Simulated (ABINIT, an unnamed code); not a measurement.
**AlBiO3 (R3c): changed settings of a GW run in ABINIT**

Aim: change inputs of a GW run on AlBiO3 (R3c) and see what moves.

Method: LDA and many-body steps on it, plane waves, in ABINIT 10.8.3.

### Step 1. Starting point

The structure is trigonal, space group R3c (No. 161). Conventional cell: a = 5.415 Å, b = 5.415 Å, c = 13.429 Å, α = 90.00°, β = 90.00°, γ = 120.00°. Nearest to Al lie 6 O at 1.90 to 2.00 Å. Nearest to Bi lie 6 O at 2.35 to 2.48 Å. O has 2 Al at 1.90 to 2.00 Å and 2 Bi at 2.35 to 2.48 Å nearest. Farther neighbours and most contacts between anions are not listed.

The cell and positions are those that the Materials Project relaxed with its own functionals (PBE, PBE+U or r2SCAN), kept fixed. Spin-orbit coupling is left out unless a step names it.

### Step 2. Screening, 2×2×2 mesh, 119 bands, screening to 114.3 eV

This step: ABINIT 10.8.3; RPA screening on LDA, plane waves, norm-conserving pseudopotentials.

The RPA dielectric matrix is built and inverted for each q.

Contents of run.abi:

```
acell 3*1.0 Angstrom
rprim 
  2.707567034593 1.563214556293 4.476274562592
  -2.707567034593 1.563214556293 4.476274562592
  0.000000000000 -3.126429112520 4.476274562616
ntypat 3
znucl 13 83 8
natom 10
typat 1 1 2 2 3 3 3 3 3 3
xred 
  0.278610000000 0.278610000000 0.278610000000
  0.778610000000 0.778610000000 0.778610000000
  0.005585000000 0.005585000000 0.005585000000
  0.505585000000 0.505585000000 0.505585000000
  0.549875000000 0.084381000000 0.985051000000
  0.049875000000 0.485051000000 0.584381000000
  0.985051000000 0.549875000000 0.084381000000
  0.485051000000 0.584381000000 0.049875000000
  0.584381000000 0.049875000000 0.485051000000
  0.084381000000 0.985051000000 0.549875000000
pp_dirpath "pseudos"
pseudos "Al.upf, Bi.upf, O.upf"
ecut 42
ngkpt 2 2 2
nshiftk 1
shiftk 0 0 0
kptopt 1
chksymbreak 0
istwfk *1
occopt 1
irdwfk 1
optdriver 3
nband 119
ecuteps 4.2
inclvkb 2
awtr 1
symchi 1
indata_prefix "in"
outdata_prefix "out"
tmpdata_prefix "tmp"
```

Launch:

```console
$ OMP_NUM_THREADS=1 mpirun -n 4 abinit run.abi > log
```

Log:

```text
.Version 10.8.3 of ABINIT. v10.8.2 released Aug 2026.

 Symmetries : space group R3 c (#161); Bravais hR (rhombohedral)
[... echo of the input left out ...]
== DATASET  1 ==================================================================
-   mpi_nproc: 4, omp_nthreads: 1 (-1 if OMP is not activated)

--- !DatasetInfo
iteration_state: {dtset: 1, }
dimensions: {natom: 10, nkpt: 4, mband: 119, nsppol: 1, nspinor: 1, nspden: 1, mpw: 9984, }
cutoff_energies: {ecut:  42.0, pawecutdg:  -1.0, }
electrons: {nelect:   8.80000000E+01, charge:   0.00000000E+00, occopt:   1.00000000E+00, tsmear:   1.00000000E-02, }

 SCREENING: Calculation of the susceptibility and dielectric matrices

 Based on a program developped by R.W. Godby, V. Olevano, G. Onida, and L. Reining.
 Incorporated in ABINIT by V. Olevano, G.-M. Rignanese, and M. Torrent.
.Using double precision arithmetic ; gwpc =  8

[... cell and pseudopotentials left out ...]
--------------------------------------------------------------------------------

 ==== K-mesh for the wavefunctions ====
 Number of points in the irreducible wedge :     4
[... list of points left out ...]
 Together with  6 symmetry operations and time-reversal symmetry
 yields     8 points in the full Brillouin Zone.

 ==== Q-mesh for the screening function ====
 Number of points in the irreducible wedge :     4
[... list of points left out ...]
 Together with  6 symmetry operations and time-reversal symmetry
 yields     8 points in the full Brillouin Zone.

 setmesh: FFT mesh size selected  =    40x   40x   40
          total number of points  =        64000

 vcoul_init : cutoff-mode = AUXILIARY_FUNCTION
 q-points for optical limit:   1
     1)      0.000010    0.000020    0.000030

- screening: taking advantage of time-reversal symmetry
- Maximum band index for partially occupied states nbvw = 44
- Remaining bands to be divided among processors   nbcw = 75
- Number of bands treated by each node ~18

 Number of electrons calculated from density =   88.0000; Expected =   88.0000
 average of density, n =  0.114715
 r_s =    1.2767
 omega_plasma =   32.6712 [eV]

 calculating chi0 at frequencies [eV] :
  1    0.000000E+00    0.000000E+00
  2    0.000000E+00    3.267125E+01

--------------------------------------------------------------------------------
  q-point number  1        q = ( 0.000000, 0.000000, 0.000000) [r.l.u.]
--------------------------------------------------------------------------------
[... chi0 elements left out ...]
 For q-point:  0.000010 0.000020 0.000030
  dielectric constant =   7.6080
  dielectric constant without local fields =   8.4436

  Average fulfillment of the sum rule on Im[epsilon] for q-point    1 :     40.56  [%]
[... wings left out ...]
  q-point number  2        q = ( 0.500000, 0.000000, 0.000000) [r.l.u.]
--------------------------------------------------------------------------------
[... chi0 elements left out ...]
  Average fulfillment of the sum rule on Im[epsilon] for q-point    2 :     48.55  [%]

 [... 2 further q-points ...]
```

It took 61 s on 4 MPI ranks of Arm Neoverse V1, shared host; peak memory 1.8 GiB.

Numbers from this step:

```
ε∞ with local fields, on this mesh, along the program's q direction : 7.608
the same without local fields                                       : 8.444
plasma frequency                                                    : 32.67 eV
plane waves in the screening matrix                                 : 331
```

Local fields lower ε∞ by 10 %. On a Γ-centred mesh this coarse the value itself is usually too large, while a short band sum pulls it down.

### Step 3. Base

The self-energy is evaluated for the states that the input lists, and the levels follow from it, in one-shot runs by the linearised quasiparticle equation.

This step: G0W0 on LDA, plane waves, norm-conserving pseudopotentials.

run.abi: that of step 2 with these lines changed.

```diff
@@ -31,8 +31,17 @@
 irdwfk 1
-optdriver 3
+optdriver 4
 nband 119
+gwcalctyp 0
+ecutsigx 42
+symsigma 1
+nkptgw 2
+kptgw 
+  0.5000000000 0.5000000000 0.0000000000
+  0.0000000000 0.0000000000 0.0000000000
+bdgw 
+  43 46
+  42 46
 ecuteps 4.2
-inclvkb 2
-awtr 1
-symchi 1
+irdscr 1
+ppmodel 1
 indata_prefix "in"
```

Log:

```text
.Version 10.8.3 of ABINIT. v10.8.2 released Aug 2026.

 Symmetries : space group R3 c (#161); Bravais hR (rhombohedral)
[... echo of the input left out ...]
== DATASET  1 ==================================================================
-   mpi_nproc: 4, omp_nthreads: 1 (-1 if OMP is not activated)

--- !DatasetInfo
iteration_state: {dtset: 1, }
dimensions: {natom: 10, nkpt: 4, mband: 119, nsppol: 1, nspinor: 1, nspden: 1, mpw: 9984, }
cutoff_energies: {ecut:  42.0, pawecutdg:  -1.0, }
electrons: {nelect:   8.80000000E+01, charge:   0.00000000E+00, occopt:   1.00000000E+00, tsmear:   1.00000000E-02, }

 SIGMA: Calculation of the GW corrections

 Based on a program developped by R.W. Godby, V. Olevano, G. Onida, and L. Reining.
 Incorporated in ABINIT by V. Olevano, G.-M. Rignanese, and M. Torrent.
.Using double precision arithmetic ; gwpc =  8

[... cell and pseudopotentials left out ...]
--------------------------------------------------------------------------------

 ==== K-mesh for the wavefunctions ====
 Number of points in the irreducible wedge :     4
[... list of points left out ...]
 Together with  6 symmetry operations and time-reversal symmetry
 yields     8 points in the full Brillouin Zone.

 ==== Q-mesh for screening function ====
 Number of points in the irreducible wedge :     4
[... list of points left out ...]
 Together with  6 symmetry operations and time-reversal symmetry
 yields     8 points in the full Brillouin Zone.

 vcoul_init : cutoff-mode = AUXILIARY_FUNCTION
 q-points for optical limit:   1
     1)      0.000010    0.000020    0.000030
 setmesh: FFT mesh size selected  =    64x   64x   64
          total number of points  =       262144

 Number of electrons calculated from density =   88.0000; Expected =   88.0000
 average of density, n =  0.114715
 r_s =    1.2767
 omega_plasma =   32.6712 [eV]

 === KS Band Gaps ===
  >>>> For spin  1
   Minimum direct gap =   2.9794 [eV], located at k-point      :   0.5000  0.5000  0.0000
   Fundamental gap    =   2.9794 [eV], Top of valence bands at :   0.5000  0.5000  0.0000
                                       Bottom of conduction at :   0.5000  0.5000  0.0000
 SIGMA fundamental parameters:
 PLASMON POLE MODEL  1
 number of plane-waves for SigmaX                 9913
 number of plane-waves for SigmaC and W            331
 number of plane-waves for wavefunctions          9913
 number of bands                                   119
 number of independent spin polarizations            1
 number of spinorial components                      1
 number of k-points in IBZ                           4
 number of q-points in IBZ                           4
 number of symmetry operations                       6
 number of k-points in BZ                            8
 number of q-points in BZ                            8
 number of frequencies for dSigma/dE                 9
 frequency step for dSigma/dE [eV]                0.25
 number of omega for Sigma on real axis              0
 max omega for Sigma on real axis  [eV]           0.00
 zcut for avoiding poles [eV]                     0.10

 EPSILON^-1 parameters (SCR file):
 dimension of the eps^-1 matrix on file            331
 dimension of the eps^-1 matrix used               331
 number of plane-waves for wavefunctions          9913
 number of bands                                   119
 number of q-points in IBZ                           4
 number of frequencies                               2
 number of real frequencies                          1
 number of imag frequencies                          1

 matrix elements of self-energy operator (all in [eV])

 Perturbative Calculation

--- !SelfEnergy_ee
iteration_state: {dtset: 1, }
kpoint     : [   0.500,    0.500,    0.000, ]
spin       : 1
KS_gap     :    2.979
QP_gap     :    3.944
Delta_QP_KS:    0.964
data: !SigmaeeData |
     Band     E0 <VxcDFT>   SigX SigC(E0)      Z dSigC/dE  Sig(E)    E-E0       E
       43   7.073 -19.255 -23.644   4.850   0.786  -0.272 -18.893   0.362   7.436
       44   7.675 -19.286 -22.774   4.109   0.796  -0.256 -18.792   0.494   8.169
       45  10.654 -14.413 -10.190  -2.480   0.837  -0.195 -12.954   1.459  12.113
       46  12.364 -13.689  -8.621  -3.051   0.842  -0.188 -11.990   1.698  14.062

--- !SelfEnergy_ee
iteration_state: {dtset: 1, }
kpoint     : [   0.000,    0.000,    0.000, ]
spin       : 1
KS_gap     :    6.254
QP_gap     :    7.795
Delta_QP_KS:    1.541
data: !SigmaeeData |
     Band     E0 <VxcDFT>   SigX SigC(E0)      Z dSigC/dE  Sig(E)    E-E0       E
       42   7.407 -19.937 -24.560   5.105   0.783  -0.278 -19.560   0.377   7.784
       43   7.407 -19.937 -24.560   5.105   0.783  -0.278 -19.560   0.377   7.784
       44   7.558 -19.529 -23.909   4.870   0.785  -0.274 -19.145   0.385   7.943
       45  13.812 -15.512 -10.176  -3.016   0.830  -0.205 -13.586   1.926  15.738
       46  13.812 -15.512 -10.176  -3.016   0.830  -0.205 -13.586   1.926  15.738

== END DATASET(S) ==============================================================
================================================================================

 -outvars: echo values of variables after computation  --------
           etotal      0.0000000000E+00
            nband         119
             nkpt           4
          spgroup         161
 [... the other variables as echoed above ...]

 Calculation completed.
```

Run time: 13 s. Hardware: 4 MPI ranks; peak memory 1.4 GiB.

This step gave:

```
G0W0 gap on the points computed              : 3.944 eV
starting gap on the mesh                     : 2.979 eV
k of the valence top                         : 0.5, 0.5, 0
k of the conduction bottom                   : 0.5, 0.5, 0
Z at the valence top                         : 0.796
Z at the conduction bottom                   : 0.837
least direct G0W0 gap on the computed points : 3.944 eV
```

The gap on the mesh goes from 2.98 eV to 3.94 eV, a correction of +0.96 eV.

### Step 4. Fewer bands in the self-energy

run.abi: that of step 3 with these lines changed.

```diff
@@ -32,3 +32,3 @@
 optdriver 4
-nband 119
+nband 50
 gwcalctyp 0
```

Log:

```text
.Version 10.8.3 of ABINIT. v10.8.2 released Aug 2026.

 Symmetries : space group R3 c (#161); Bravais hR (rhombohedral)
[... echo of the input left out ...]
== DATASET  1 ==================================================================
-   mpi_nproc: 4, omp_nthreads: 1 (-1 if OMP is not activated)

--- !DatasetInfo
iteration_state: {dtset: 1, }
dimensions: {natom: 10, nkpt: 4, mband: 50, nsppol: 1, nspinor: 1, nspden: 1, mpw: 9984, }
cutoff_energies: {ecut:  42.0, pawecutdg:  -1.0, }
electrons: {nelect:   8.80000000E+01, charge:   0.00000000E+00, occopt:   1.00000000E+00, tsmear:   1.00000000E-02, }

 SIGMA: Calculation of the GW corrections

 Based on a program developped by R.W. Godby, V. Olevano, G. Onida, and L. Reining.
 Incorporated in ABINIT by V. Olevano, G.-M. Rignanese, and M. Torrent.
.Using double precision arithmetic ; gwpc =  8

[... cell and pseudopotentials left out ...]
--------------------------------------------------------------------------------

 ==== K-mesh for the wavefunctions ====
 Number of points in the irreducible wedge :     4
[... list of points left out ...]
 Together with  6 symmetry operations and time-reversal symmetry
 yields     8 points in the full Brillouin Zone.

 ==== Q-mesh for screening function ====
 Number of points in the irreducible wedge :     4
[... list of points left out ...]
 Together with  6 symmetry operations and time-reversal symmetry
 yields     8 points in the full Brillouin Zone.

 vcoul_init : cutoff-mode = AUXILIARY_FUNCTION
 q-points for optical limit:   1
     1)      0.000010    0.000020    0.000030
 setmesh: FFT mesh size selected  =    64x   64x   64
          total number of points  =       262144

 Number of electrons calculated from density =   88.0000; Expected =   88.0000
[...]
number of omega for Sigma on real axis              0
 max omega for Sigma on real axis  [eV]           0.00
 zcut for avoiding poles [eV]                     0.10

 EPSILON^-1 parameters (SCR file):
 dimension of the eps^-1 matrix on file            331
 dimension of the eps^-1 matrix used               331
 number of plane-waves for wavefunctions          9913
 number of bands                                   119
 number of q-points in IBZ                           4
 number of frequencies                               2
 number of real frequencies                          1
 number of imag frequencies                          1

 matrix elements of self-energy operator (all in [eV])

 Perturbative Calculation

--- !SelfEnergy_ee
iteration_state: {dtset: 1, }
kpoint     : [   0.500,    0.500,    0.000, ]
spin       : 1
KS_gap     :    2.979
QP_gap     :    4.331
Delta_QP_KS:    1.352
data: !SigmaeeData |
     Band     E0 <VxcDFT>   SigX SigC(E0)      Z dSigC/dE  Sig(E)    E-E0       E
       43   7.073 -19.255 -23.644   5.788   0.798  -0.252 -18.138   1.117   8.190
       44   7.675 -19.286 -22.774   5.103   0.810  -0.235 -17.979   1.307   8.982
       45  10.654 -14.413 -10.190  -1.131   0.860  -0.163 -11.754   2.659  13.313
[...]
--- !SelfEnergy_ee
iteration_state: {dtset: 1, }
kpoint     : [   0.000,    0.000,    0.000, ]
spin       : 1
KS_gap     :    6.254
QP_gap     :    8.330
Delta_QP_KS:    2.076
data: !SigmaeeData |
     Band     E0 <VxcDFT>   SigX SigC(E0)      Z dSigC/dE  Sig(E)    E-E0       E
[...]
45  13.812 -15.512 -10.176  -1.561   0.856  -0.168 -12.280   3.232  17.044
       46  13.812 -15.512 -10.176  -1.561   0.856  -0.168 -12.280   3.232  17.044

== END DATASET(S) ==============================================================
================================================================================

 -outvars: echo values of variables after computation  --------
           etotal      0.0000000000E+00
            nband          50
             nkpt           4
          spgroup         161
 [... the other variables as echoed above ...]

 Calculation completed.
```

It took 8.7 s on 4 MPI ranks; peak memory 1.2 GiB; 34 s of CPU time.

This step gave:

```yaml
g0w0_gap_on_the_points_computed: 4.331 eV
starting_gap_on_the_mesh: 2.979 eV
k_of_the_valence_top: 0.5, 0.5, 0
k_of_the_conduction_bottom: 0.5, 0.5, 0
z_at_the_valence_top: 0.81
z_at_the_conduction_bottom: 0.86
least_direct_g0w0_gap_on_the_computed_points: 4.331 eV
```

(Part 1 of 2 ends here.)

[Paths, hosts, dates, memory and timing lines, banners, echoed tables and standing remarks are left out of the program output.]

[Logs are printed without paths, hosts, clocks, repeated set-up lines and the standing remarks that a program may print on its own settings, such as how far it seeks lower states.]

[Runs of the session that timed out or met a known fault of the program may be left out.]

[Hosts, paths, dates, database ids (printed as entryN), source tags and the programs' standing remarks are cut or masked in the printed files.]

[G0W0 gaps are taken among the corrected bands and points alone; a level outside them can change the order at an edge.]

[Where the unnamed code stands beside ABINIT at settings called matched, ABINIT's density can come from a denser mesh and the files from another edition; pairs whose starting gaps differed by over 0.03 eV were left out, so agreement reads better than it is.]
